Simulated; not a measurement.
In doubt: masses and optical values from hybrid runs of this build are listed as unsure (in some of the runs), which bears on the screening that GW takes from such a start.

Two G0W0 runs on P (layers cut from the bulk crystal).

The cell holds 4 atoms: 4 P. Cell: a = 4.440 Å, b = 3.297 Å, c = 27.400 Å, α = 90.0°, β = 90.0°, γ = 90.0°. It derives from P. Vacuum lies along c.

```
P
1.0
     4.43966    0.00000    0.00000
     0.00000    3.29735    0.00000
     0.00000    0.00000   27.40000
P
4
Direct
  0.41751 0.39838 0.46128
  0.08249 0.89838 0.46128
  0.91751 0.89838 0.53872
  0.58249 0.39838 0.53872
```

The structure was relaxed with PBE-D3(BJ). The runs that relaxed it are not among those shown. PAW set soft_1, made with PBE.

The first (start PBE, 4×4×1 mesh, 302 empty bands, screening to 48 eV; 1 × NVIDIA H100 80GB HBM3 (shared by 6 runs) with 3 threads of AMD EPYC 7R13 (Zen 3), shared host) gave, on its mesh: starting gap 0.73 eV, G0W0 gap 1.25 eV, mean of 1 + 4πα/V (set by the cell height) 4.36, 24 s.

The second gave: starting gap 1.40 eV, G0W0 gap 1.96 eV, mean of 1 + 4πα/V (set by the cell height) 2.34, 3.4 min.

What was changed in the input? Choose among start, files, mesh, bands and cutoff, frequency model or another key.

Changed: start from PBE to HSE06 and mesh from 4×4×1 to 6×8×1. A jump of this size in the start, with ε∞ moving the other way, marks another functional. Other changes could give like numbers; this is the one that was made.

Limits: not at the basis limit; coarse mesh for a sheet.

[Paths, hosts, dates, memory and timing lines, banners, echoed tables and standing remarks are left out of the program output.]

[Logs are printed without paths, hosts, clocks, repeated set-up lines and the standing remarks that a program may print on its own settings, such as how far it seeks lower states.]

[Runs of the session that timed out or met a known fault of the program may be left out.]

[Cells called generated may have been cut or substituted from an entry of the Crystallography Open Database or the Materials Project.]

[Hosts, paths, dates, database ids (printed as entryN), source tags and the programs' standing remarks are cut or masked in the printed files.]
